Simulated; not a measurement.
# MgV2O6 (C2/m): the host for defect calculations, part 2 of 3

Aim: the runs on the perfect crystal MgV2O6 (C2/m) that a defect calculation needs first.

Plane-wave PAW DFT, PBEsol; relaxation of the host's cell and atoms (the session's first sound run).

So far: Set-up; Host cell relaxation.

## (3) Dielectric tensors of the host

The response to a uniform electric field gives the electronic dielectric tensor.

This step: plane-wave PAW DFPT, PBEsol; dielectric tensors, Born charges and zone-centre modes of the host.

Contents of eps/input.yaml:

```yaml
crystal:
  lattice:
    - [4.9236378145, -1.7337924589, 0.3425850254]
    - [4.9236378145, 1.7337924589, 0.3425850254]
    - [-1.4990738778, 0.0, 6.8271738635]
  atoms:
    - { symbol: Mg, position: [0.0, 0.0, 0.5] }
    - { symbol: V, position: [0.7448367545, 0.7448367545, 0.8101324489] }
    - { symbol: V, position: [0.2551632455, 0.2551632455, 0.1898675511] }
    - { symbol: O, position: [0.222789465, 0.222789465, 0.8936143216] }
    - { symbol: O, position: [0.777210535, 0.777210535, 0.1063856784] }
    - { symbol: O, position: [0.1115199026, 0.1115199026, 0.2786870852] }
    - { symbol: O, position: [0.6150706797, 0.6150706797, 0.6255937356] }
    - { symbol: O, position: [0.8884800974, 0.8884800974, 0.7213129148] }
    - { symbol: O, position: [0.3849293203, 0.3849293203, 0.3744062644] }
basis:
  ecutwfc: 420
hamiltonian:
  xc: pbesol
kpoints:
  mp_grid: { grid: [7, 7, 4] }
scf:
  occupations: { method: fixed }
  max_iter: 100
phonons:
  method: dfpt
  dielectric: true
  rigid_motions: translations
```

Run with:

```bash
dft run input.yaml --threads 8 --pin off --max-ram 17899MiB --backend cpu --events-out ev --progress --plain --runs-dir out
```

Numbers of over 12 decimals in the logs are rounded to 6 here.

The log of the run:

```text
[...]
Crystal: 9 atoms, lattice volume = 118.342 Å³
Basis set: ecut = 420 eV, 2311 PW (Γ), exchange–correlation on 72×72×96 points (8 copies of the dense FFT grid, shifted against one another)
Bands: 45, of which v1, the nominal top of the filled ones, is band 36 counted from 1 (35 counted from 0)
Symmetry: 4 space group operations
k-points: 99 of 196 (irreducible under 1 space group operation, time reversal used)
[...]
SCF iter   1: F=—  HF=-11054.838271 eV  |F-HF|=—  |Δ(HF+E_count)|=         —  Δρ=1.56e-2  dr2=2.62e-1  ethr=1.77e-3  ⟨swp⟩=4.7  Hψ=15595  notcnv=0  defer=471
[...]
SCF iter  13: F=-11054.792661 eV  HF=-11054.792661 eV  |F-HF|=1.27e-11  |Δ(HF+E_count)|=  3.64e-11  Δρ=2.17e-7  dr2=6.67e-11  ethr=1.00e-12  ⟨swp⟩=11.0  Hψ=26081  notcnv=0
SCF 1 converged in 13 iterations: F = -11054.792661 eV  dr2 = 6.67e-11
[...]
NSCF: frozen V_eff on 9 k-points
DFPT response loops at Γ: preconditioner auto → none (the input reference at scf.mixing.eps_inf says where Resta's filter doesn't serve); β = 0.50; Broyden in place of MSR1
── the response to a field inside a basis, on 8×8×4 k-points: an SCF that follows is theirs, and a resumed run solves both again ──
Bands: 37, of which v1, the nominal top of the filled ones, is band 36 counted from 1 (35 counted from 0)
k-points: 72 of 256
[...]
Eigensolver: Dense (72 Hₖ)
SCF iter   1: F=—  HF=-11054.707896 eV  |F-HF|=—  |Δ(HF+E_count)|=         —  Δρ=3.89e-4  dr2=4.11e-5  ethr=1.00e-1
[...]
SCF iter   6: F=-11054.707944 eV  HF=-11054.707944 eV  |F-HF|=2.83e-8  |Δ(HF+E_count)|=   1.23e-8  Δρ=5.67e-6  dr2=5.43e-8  ethr=6.36e-10
SCF 1 converged in 6 iterations: F = -11054.707944 eV  dr2 = 5.43e-8
[...]
SCF converged after 13 iterations
Free energy (F): -11054.792661 eV
[...]
Internal energy: -11054.792661 eV  (E = F + TS)
E sigma→0 (E₀):  -11054.792661 eV
Fermi energy:    4.069236 eV
[...]
--- Band table (eV; the first three rows and the last of 99) ---
[...]
[... further k-points left out ...]
--- Phonons (Γ-DFPT): 15 representative perturbations + reference, on 99 of 196 k-points (Σ response iterations 58) ---
  k mesh reduced under 1 symmetry operation, with k and −k counted as one. Each operation leaves every solved perturbation unchanged. A smaller set is not considered because the run solves the response to a homogeneous field
  ASR residual: 1.895e-4 → 0.000e0 eV/Å²; symmetrization residual: 8.543e-6 eV/Å²
  ASR residual per site (eV/Å²): 3.06e-5 7.31e-5 7.31e-5 1.90e-4 1.90e-4 5.30e-5 1.19e-4 5.30e-5 1.19e-4
  Γ frequencies (cm⁻¹): 0.00 0.00 0.00 93.17 151.84 162.50 172.18 173.27 212.51 248.53 250.89 262.01 283.40 284.44 314.57 317.14 375.44 409.33 425.21 527.76 559.69 573.94 768.03 827.84 864.49 971.34 1000.53
  ε∞ (high-frequency dielectric tensor):
        3.480602    -0.000000     0.094270
       -0.000000     4.839476    -0.000000
        0.094270    -0.000000     3.994008
  ε⁰ (static dielectric tensor: ions relaxed, cell fixed):
        8.330401    -0.000000     2.988442
       -0.000000    16.285822    -0.000000
        2.988442    -0.000000    10.770119
  ε⁰ − ε∞ (ionic part):
        4.849799    -0.000000     2.894172
       -0.000000    11.446346    -0.000000
        2.894172    -0.000000     6.776111
  softest optical mode at Γ: 93.17 cm⁻¹; the repairs (sum rule, projections) moved no ω² at Γ by more than (2.68 cm⁻¹)²
  Born effective charges Z* (e; rows j = field, columns β = displacement):
    site 0:
         3.18577    0.00000   -0.29086
        -0.00000    2.20102   -0.00000
         0.49470   -0.00000    3.10655
    site 1:
         2.96990   -0.00000    0.39468
        -0.00000    5.89360   -0.00000
         0.18969   -0.00000    3.56310
    site 2:
         2.96990   -0.00000    0.39468
        -0.00000    5.89360   -0.00000
         0.18969   -0.00000    3.56310
    site 3:
        -0.36889   -0.00000    0.10309
        -0.00000   -4.83886    0.00000
         0.25370    0.00000   -1.76251
    site 4:
        -0.36889   -0.00000    0.10309
        -0.00000   -4.83886    0.00000
         0.25370    0.00000   -1.76251
    site 5:
        -2.44367   -0.00000    0.75098
        -0.00000   -0.75228    0.00000
         0.72743    0.00000   -0.96918
    site 6:
        -1.75023    0.00000   -1.10332
         0.00000   -1.40297    0.00000
        -1.41817    0.00000   -2.38469
    site 7:
        -2.44367   -0.00000    0.75098
        -0.00000   -0.75228    0.00000
         0.72743    0.00000   -0.96918
    site 8:
        -1.75023    0.00000   -1.10332
         0.00000   -1.40297    0.00000
        -1.41817    0.00000   -2.38469
  Z* charge neutrality: 1.530e-2 e pre-enforcement
  solved inside a basis spanned on kpoints, on 8×8×4 k-points, its susceptibility summed on 10×10×6: ε∞ is read to err by 1.8e-2, Z* by 2.4e-2 e (field_mesh: kpoints solves on kpoints); Z* is corrected for what the basis lacks
  optical modes at Γ without the LO–TO term, one row a degenerate level:
      ω (cm⁻¹)  modes    IR ((D/Å)²/amu)
         93.17      1             0.0000
        151.84      1             0.0000
        162.50      1             0.4357
        172.18      1             0.9867
[...]
optical modes at Γ + LO–TO along q̂ = [1.0000, 0.0000, 0.0000]:
      ω (cm⁻¹)  modes    IR ((D/Å)²/amu)
[...]
optical modes at Γ + LO–TO along q̂ = [0.0000, 1.0000, 0.0000]:
      ω (cm⁻¹)  modes    IR ((D/Å)²/amu)
[...]
optical modes at Γ + LO–TO along q̂ = [0.0000, 0.0000, 1.0000]:
      ω (cm⁻¹)  modes    IR ((D/Å)²/amu)
[...]
324.73      1             1.3282
        381.79      1             0.6779
        425.21      1             0.0000
        428.74      1             6.7156
        527.76      1             0.0000
        559.69      1            84.1871
        604.44      1             6.8748
        768.03      1             0.0000
        864.49      1             0.0000
        895.39      1            46.4884
        995.23      1            30.6417
       1000.53      1             0.0000
```

Wall time 3.2 min (8 threads of Arm Neoverse V2, shared host); peak memory 2.5 GiB; 24 min of CPU time.

In the SCF lines HF is the Harris–Foulkes energy and dr2 the Hartree energy of the density residual, in eV; the loop may stop once dr2 is under the threshold and the program's other checks hold. Hψ counts applications of the Hamiltonian.

Electronic dielectric tensor:

```
3.48 0.00 0.09
0.00 4.84 0.00
0.09 0.00 3.99
```

Static dielectric tensor:

```
 8.33  0.00  2.99
 0.00 16.29  0.00
 2.99  0.00 10.77
```

The principal values of the electronic dielectric tensor are 3.46, 4.01 and 4.84. The principal values of the static dielectric tensor are 6.32, 12.78 and 16.29.

## (4) Defect free supercell relaxed in its symmetry

This cell, the one that will hold the defects, is built from the relaxed host. Its coarser k-points can move the atoms a little, so it is relaxed from the symmetric sites, as the reference for the test of stability.

This step: plane-wave PAW DFT, PBEsol; relaxation of the defect-free supercell in its symmetry.

System of this step: MgV2O6 (C2/m). The structure is monoclinic, space group C2/m (No. 12). Conventional cell: a = 9.871 Å, b = 3.468 Å, c = 6.990 Å, α = 90.00°, β = 98.40°, γ = 90.00°. Nearest to Mg lie 6 O at 2.03 to 2.19 Å. Nearest to V lie 5 O at 1.63 to 2.05 Å. O has 3 V at 1.85 to 2.05 Å nearest. O has 1 V at 1.63 Å and 1 Mg at 2.03 Å nearest. O has 1 V at 1.68 Å and 2 Mg at 2.19 Å nearest. Farther neighbours and most contacts between anions are not listed.

Contents of pristine.symmetric/input.yaml:

```yaml
crystal:
  lattice:
    - [-1.4990738778, 3.4675849178, 6.8271738635]
    - [8.3482017513, 0.0, 7.5123439143]
    - [9.847275629, 3.4675849178, 0.6851700507]
  atoms:
    - { symbol: Mg, position: [0.25, 0.25, 0.25] }
    - { symbol: Mg, position: [0.25, 0.25, 0.75] }
    - { symbol: Mg, position: [0.75, 0.75, 0.25] }
    - { symbol: Mg, position: [0.75, 0.75, 0.75] }
    - { symbol: V, position: [0.0326478472, 0.7774846017, 0.4673521528] }
    - { symbol: V, position: [0.0326478472, 0.7774846017, 0.9673521528] }
    - { symbol: V, position: [0.5326478472, 0.2774846017, 0.4673521528] }
    - { symbol: V, position: [0.5326478472, 0.2774846017, 0.9673521528] }
    - { symbol: V, position: [0.4673521528, 0.7225153983, 0.0326478472] }
    - { symbol: V, position: [0.4673521528, 0.7225153983, 0.5326478472] }
    - { symbol: V, position: [0.9673521528, 0.2225153983, 0.0326478472] }
    - { symbol: V, position: [0.9673521528, 0.2225153983, 0.5326478472] }
    - { symbol: O, position: [0.3354124283, 0.5582018933, 0.1645875717] }
    - { symbol: O, position: [0.3354124283, 0.5582018933, 0.6645875717] }
    - { symbol: O, position: [0.8354124283, 0.0582018933, 0.1645875717] }
    - { symbol: O, position: [0.8354124283, 0.0582018933, 0.6645875717] }
    - { symbol: O, position: [0.1645875717, 0.9417981067, 0.3354124283] }
    - { symbol: O, position: [0.1645875717, 0.9417981067, 0.8354124283] }
    - { symbol: O, position: [0.6645875717, 0.4417981067, 0.3354124283] }
    - { symbol: O, position: [0.6645875717, 0.4417981067, 0.8354124283] }
    - { symbol: O, position: [0.0835835913, 0.1951034939, 0.4164164087] }
    - { symbol: O, position: [0.0835835913, 0.1951034939, 0.9164164087] }
    - { symbol: O, position: [0.5835835913, 0.6951034939, 0.4164164087] }
    - { symbol: O, position: [0.5835835913, 0.6951034939, 0.9164164087] }
    - { symbol: O, position: [0.5052615279, 0.1203322076, -0.0052615279] }
    - { symbol: O, position: [0.5052615279, 0.1203322076, 0.4947384721] }
    - { symbol: O, position: [1.0052615279, 0.6203322076, -0.0052615279] }
    - { symbol: O, position: [1.0052615279, 0.6203322076, 0.4947384721] }
    - { symbol: O, position: [0.4164164087, 0.3048965061, 0.0835835913] }
    - { symbol: O, position: [0.4164164087, 0.3048965061, 0.5835835913] }
    - { symbol: O, position: [0.9164164087, 0.8048965061, 0.0835835913] }
    - { symbol: O, position: [0.9164164087, 0.8048965061, 0.5835835913] }
    - { symbol: O, position: [-0.0052615279, 0.3796677924, 0.5052615279] }
    - { symbol: O, position: [-0.0052615279, 0.3796677924, 1.0052615279] }
    - { symbol: O, position: [0.4947384721, 0.8796677924, 0.5052615279] }
    - { symbol: O, position: [0.4947384721, 0.8796677924, 1.0052615279] }
basis:
  ecutwfc: 420
  xc_grid: 2
hamiltonian:
  xc: pbesol
kpoints:
  mp_grid: { grid: [1, 1, 1] }
scf:
  occupations: { method: fermi_dirac, width: 0.01 }
  max_iter: 100
  lower_state_search: "off"
output:
  forces: true
relax:
  f_tol: 0.015
  max_steps: 60
  escape_saddle: false
checkpoint:
  write: "../pristine.symmetric.run"
  compress: false
  write_wavefunctions: false
  write_every: 100000
```

The log of the run:

```text
[...]
Crystal: 36 atoms, lattice volume = 473.368 Å³
Basis set: ecut = 420 eV, 9227 PW (Γ), exchange–correlation on 108×160×144 points (8 copies of the dense FFT grid, shifted against one another)
Bands: 180, of which v1, the nominal top of the filled ones, is band 144 counted from 1 (143 counted from 0)
Symmetry: 16 space group operations
[...]
k-points: 1
[...]
SCF iter   1: F=—  HF=-44220.551657 eV  |F-HF|=—  |Δ(HF+E_count)|=         —  Δρ=1.92e-2  dr2=1.59e0  ethr=1.77e-3  ⟨swp⟩=6.0  Hψ=679  notcnv=0  defer=9
[...]
SCF iter   9: F=-44220.285880 eV  HF=-44220.285880 eV  |F-HF|=5.85e-7  |Δ(HF+E_count)|=   7.54e-6  Δρ=9.62e-6  dr2=1.03e-6  ethr=1.95e-9  ⟨swp⟩=4.0  Hψ=531  notcnv=0
SCF 1 converged in 9 iterations: F = -44220.285880 eV  dr2 = 1.03e-6
[...]
relax step   1: F+E_penalty+E_count = -44220.28588042 eV  Δ(F+E_penalty+E_count) = +0.000e0 eV  max|allowed force component| = 4.201e-1 eV/Å  Δτ_max = 0.0000 Å  (9 SCF iters, dr2 threshold 5.63e-6 eV, accepted)
[...]
relax step   2: F+E_penalty+E_count = -44220.33278343 eV  Δ(F+E_penalty+E_count) = -4.690e-2 eV  max|allowed force component| = 2.141e-1 eV/Å  Δτ_max = 0.0134 Å  (6 SCF iters, dr2 threshold 1.10e-5 eV, accepted)
relax step   3: F+E_penalty+E_count = -44220.36113366 eV  Δ(F+E_penalty+E_count) = -2.835e-2 eV  max|allowed force component| = 8.069e-2 eV/Å  Δτ_max = 0.0267 Å  (7 SCF iters, dr2 threshold 2.86e-6 eV, accepted)
relax step   4: F+E_penalty+E_count = -44220.36436073 eV  Δ(F+E_penalty+E_count) = -3.227e-3 eV  max|allowed force component| = 2.440e-1 eV/Å  Δτ_max = 0.0151 Å  (8 SCF iters, dr2 threshold 9.25e-7 eV, accepted)
relax step   5: F+E_penalty+E_count = -44220.37082930 eV  Δ(F+E_penalty+E_count) = -6.469e-3 eV  max|allowed force component| = 9.786e-2 eV/Å  Δτ_max = 0.0364 Å  (7 SCF iters, dr2 threshold 8.46e-6 eV, accepted)
relax step   6: F+E_penalty+E_count = -44220.37502335 eV  Δ(F+E_penalty+E_count) = -4.194e-3 eV  max|allowed force component| = 2.901e-2 eV/Å  Δτ_max = 0.0133 Å  (7 SCF iters, dr2 threshold 1.54e-6 eV, accepted)
SCF iter   1: F=—  HF=-44220.375473 eV  |F-HF|=—  |Δ(HF+E_count)|=         —  Δρ=8.58e-4  dr2=2.75e-3  ethr=5.97e-6  ⟨swp⟩=2.0  Hψ=319  notcnv=0  defer=28
[...]
SCF iter   8: F=-44220.375678 eV  HF=-44220.375678 eV  |F-HF|=2.94e-8  |Δ(HF+E_count)|=   1.08e-7  Δρ=1.67e-6  dr2=1.89e-8  ethr=3.47e-11  ⟨swp⟩=4.0  Hψ=474  notcnv=0
SCF 7 converged in 8 iterations: F = -44220.375678 eV  dr2 = 1.89e-8
relax step   7: F+E_penalty+E_count = -44220.37567814 eV  Δ(F+E_penalty+E_count) = -6.548e-4 eV  max|allowed force component| = 2.279e-3 eV/Å  Δτ_max = 0.0068 Å  (8 SCF iters, accepted)
SCF converged after 8 iterations
Free energy (F): -44220.375678 eV
[...]
Internal energy: -44220.375678 eV  (E = F + TS)
E sigma→0 (E₀):  -44220.375678 eV
Fermi energy:    5.368615 eV
[...]
--- Forces (eV/Å), atoms counted from 1 ---
  atom   1  Mg     0.00000000     0.00000000     0.00000000
  atom   2  Mg    -0.00000000    -0.00000000     0.00000000
  atom   3  Mg     0.00000000     0.00000000    -0.00000000
  atom   4  Mg    -0.00000000     0.00000000     0.00000000
  atom   5  V     -0.00219469    -0.00000000    -0.00123837
  atom   6  V     -0.00219469    -0.00000000    -0.00123837
  atom   7  V     -0.00219469    -0.00000000    -0.00123837
  atom   8  V     -0.00219469    -0.00000000    -0.00123837
  atom   9  V      0.00219469     0.00000000     0.00123837
  atom  10  V      0.00219469     0.00000000     0.00123837
  atom  11  V      0.00219469     0.00000000     0.00123837
  atom  12  V      0.00219469     0.00000000     0.00123837
  atom  13  O     -0.00060181    -0.00000000    -0.00004277
  atom  14  O     -0.00060181    -0.00000000    -0.00004277
  atom  15  O     -0.00060181    -0.00000000    -0.00004277
  atom  16  O     -0.00060181    -0.00000000    -0.00004277
  atom  17  O      0.00060181     0.00000000     0.00004277
  atom  18  O      0.00060181     0.00000000     0.00004277
  atom  19  O      0.00060181     0.00000000     0.00004277
  atom  20  O      0.00060181     0.00000000     0.00004277
  atom  21  O     -0.00227944    -0.00000000     0.00006268
  atom  22  O     -0.00227944    -0.00000000     0.00006268
  atom  23  O     -0.00227944    -0.00000000     0.00006268
  atom  24  O     -0.00227944    -0.00000000     0.00006268
  atom  25  O      0.00046939     0.00000000     0.00224107
  atom  26  O      0.00046939     0.00000000     0.00224107
  atom  27  O      0.00046939     0.00000000     0.00224107
  atom  28  O      0.00046939     0.00000000     0.00224107
  atom  29  O      0.00227944     0.00000000    -0.00006268
  atom  30  O      0.00227944     0.00000000    -0.00006268
  atom  31  O      0.00227944     0.00000000    -0.00006268
  atom  32  O      0.00227944     0.00000000    -0.00006268
  atom  33  O     -0.00046939    -0.00000000    -0.00224107
  atom  34  O     -0.00046939    -0.00000000    -0.00224107
  atom  35  O     -0.00046939    -0.00000000    -0.00224107
  atom  36  O     -0.00046939    -0.00000000    -0.00224107
  max |Σ_I F_I| component: 3.79e-19 eV/Å
--- Relaxed structure (7 steps of the walk, 7 accepted, 0 SCFs on fresh bases) ---
  F+E_penalty+E_count = -44220.37567814 eV   max|allowed force component| = 2.279e-3 eV/Å
  atoms:
    - { symbol: Mg, position: [0.25, 0.250000, 0.25] }
    - { symbol: Mg, position: [0.25, 0.250000, 0.75] }
    - { symbol: Mg, position: [0.75, 0.75, 0.250000] }
    - { symbol: Mg, position: [0.750000, 0.75, 0.750000] }
    - { symbol: V, position: [0.032200, 0.778342, 0.467800] }
    - { symbol: V, position: [0.032200, 0.778342, 0.967800] }
    - { symbol: V, position: [0.532200, 0.278342, 0.467800] }
    - { symbol: V, position: [0.532200, 0.278342, 0.967800] }
    - { symbol: V, position: [0.467800, 0.721658, 0.032200] }
    - { symbol: V, position: [0.467800, 0.721658, 0.532200] }
    - { symbol: V, position: [0.967800, 0.221658, 0.032200] }
    - { symbol: V, position: [0.967800, 0.221658, 0.532200] }
    - { symbol: O, position: [0.330348, 0.559825, 0.169652] }
    - { symbol: O, position: [0.330348, 0.559825, 0.669652] }
    - { symbol: O, position: [0.830348, 0.059825, 0.169652] }
    - { symbol: O, position: [0.830348, 0.059825, 0.669652] }
    - { symbol: O, position: [0.169652, 0.940175, 0.330348] }
    - { symbol: O, position: [0.169652, 0.940175, 0.830348] }
    - { symbol: O, position: [0.669652, 0.440175, 0.330348] }
    - { symbol: O, position: [0.669652, 0.440175, 0.830348] }
    - { symbol: O, position: [0.084310, 0.194563, 0.415690] }
    - { symbol: O, position: [0.084310, 0.194563, 0.915690] }
    - { symbol: O, position: [0.584310, 0.694563, 0.415690] }
    - { symbol: O, position: [0.584310, 0.694563, 0.915690] }
    - { symbol: O, position: [0.506688, 0.121567, -0.006688] }
    - { symbol: O, position: [0.506688, 0.121567, 0.493312] }
    - { symbol: O, position: [1.006688, 0.621567, -0.006688] }
    - { symbol: O, position: [1.006688, 0.621567, 0.493312] }
    - { symbol: O, position: [0.415690, 0.305437, 0.084310] }
    - { symbol: O, position: [0.415690, 0.305437, 0.584310] }
    - { symbol: O, position: [0.915690, 0.805437, 0.084310] }
    - { symbol: O, position: [0.915690, 0.805437, 0.584310] }
    - { symbol: O, position: [-0.006688, 0.378433, 0.506688] }
    - { symbol: O, position: [-0.006688, 0.378433, 1.006688] }
    - { symbol: O, position: [0.493312, 0.878433, 0.506688] }
    - { symbol: O, position: [0.493312, 0.878433, 1.006688] }
```

The job ended after 7.3 s (8 threads; peak memory 0.71 GiB; 47 s of CPU time).

Step by step:

| step | energy less that of the first step (eV) | largest force component (eV/Å) |
| --- | --- | --- |
| 1 | 0.0000 | 0.4201 |
| 2 | -0.0469 | 0.2141 |
| 3 | -0.0753 | 0.0807 |
| 4 | -0.0785 | 0.2440 |
| 5 | -0.0849 | 0.0979 |
| 6 | -0.0891 | 0.0290 |
| 7 | -0.0898 | 0.0023 |

Forces are held to the 16 operations that the run works with; a distortion that breaks them can't arise in this run.

The atoms that moved most (Å):

| atom | dx | dy | dz | length |
| --- | --- | --- | --- | --- |
| O13 | 0.071 | 0.000 | -0.019 | 0.073 |
| O15 | 0.071 | 0.000 | -0.019 | 0.073 |
| O16 | 0.071 | 0.000 | -0.019 | 0.073 |
| O14 | 0.071 | 0.000 | -0.019 | 0.073 |
| O20 | -0.071 | 0.000 | 0.019 | 0.073 |
| O19 | -0.071 | 0.000 | 0.019 | 0.073 |
| O18 | -0.071 | 0.000 | 0.019 | 0.073 |
| O17 | -0.071 | 0.000 | 0.019 | 0.073 |

Final coordinates:

```xyz
36
Lattice="-1.4991 3.4676 6.8272 8.3482 0.0000 7.5123 9.8473 3.4676 0.6852" Properties=species:S:1:pos:R:3 pbc="T T T"
Mg    4.1741    1.7338    3.7562
Mg    9.0977    3.4676    4.0988
Mg    7.5987    3.4676   10.9259
Mg   12.5223    5.2014   11.2685
V    11.0560    1.7338    6.3875
V    15.9797    3.4676    6.7301
V     6.1324    3.4676    6.0449
V    11.0560    5.2014    6.3875
V     5.6404    1.7338    8.6372
V    10.5640    3.4676    8.9797
V     0.7167    3.4676    8.2946
V     5.6404    5.2014    8.6372
O     5.8489    1.7338    6.5772
O    10.7726    3.4676    6.9198
O     0.9253    3.4676    6.2346
O     5.8489    5.2014    6.5772
O    10.8475    1.7338    8.4475
O    15.7711    3.4676    8.7901
O     5.9238    3.4676    8.1049
O    10.8475    5.2014    8.4475
O     5.5913    1.7338    2.3220
O    10.5149    3.4676    2.6646
O     9.0158    3.4676    9.4918
O    13.9395    5.2014    9.8344
O     0.1895    1.7338    4.3679
O     5.1131    3.4676    4.7105
O     3.6140    3.4676   11.5377
O     8.5377    5.2014   11.8803
O     2.7569    1.7338    5.1903
O     7.6806    3.4676    5.5329
O     6.1815    3.4676   12.3601
O    11.1051    5.2014   12.7027
O     8.1587    1.7338    3.1444
O    13.0824    3.4676    3.4870
O    11.5833    3.4676   10.3142
O    16.5070    5.2014   10.6568
```

The relaxation ends 2.5 meV an atom lower, with a largest force component of 0.0023 eV/Å.

(Part 2 of 3 ends here.)

[Logs are printed without paths, hosts, clocks, repeated set-up lines and the standing remarks that a program may print on its own settings, such as how far it seeks lower states.]

[Hosts, paths, dates, database ids (printed as entryN), source tags and the programs' standing remarks are cut or masked in the printed files.]

[Runs of the host that timed out are not shown.]

[For some hosts the program warned that the k-mesh of the response run may be too coarse for force constants and the static dielectric constant; such warnings are not always shown.]
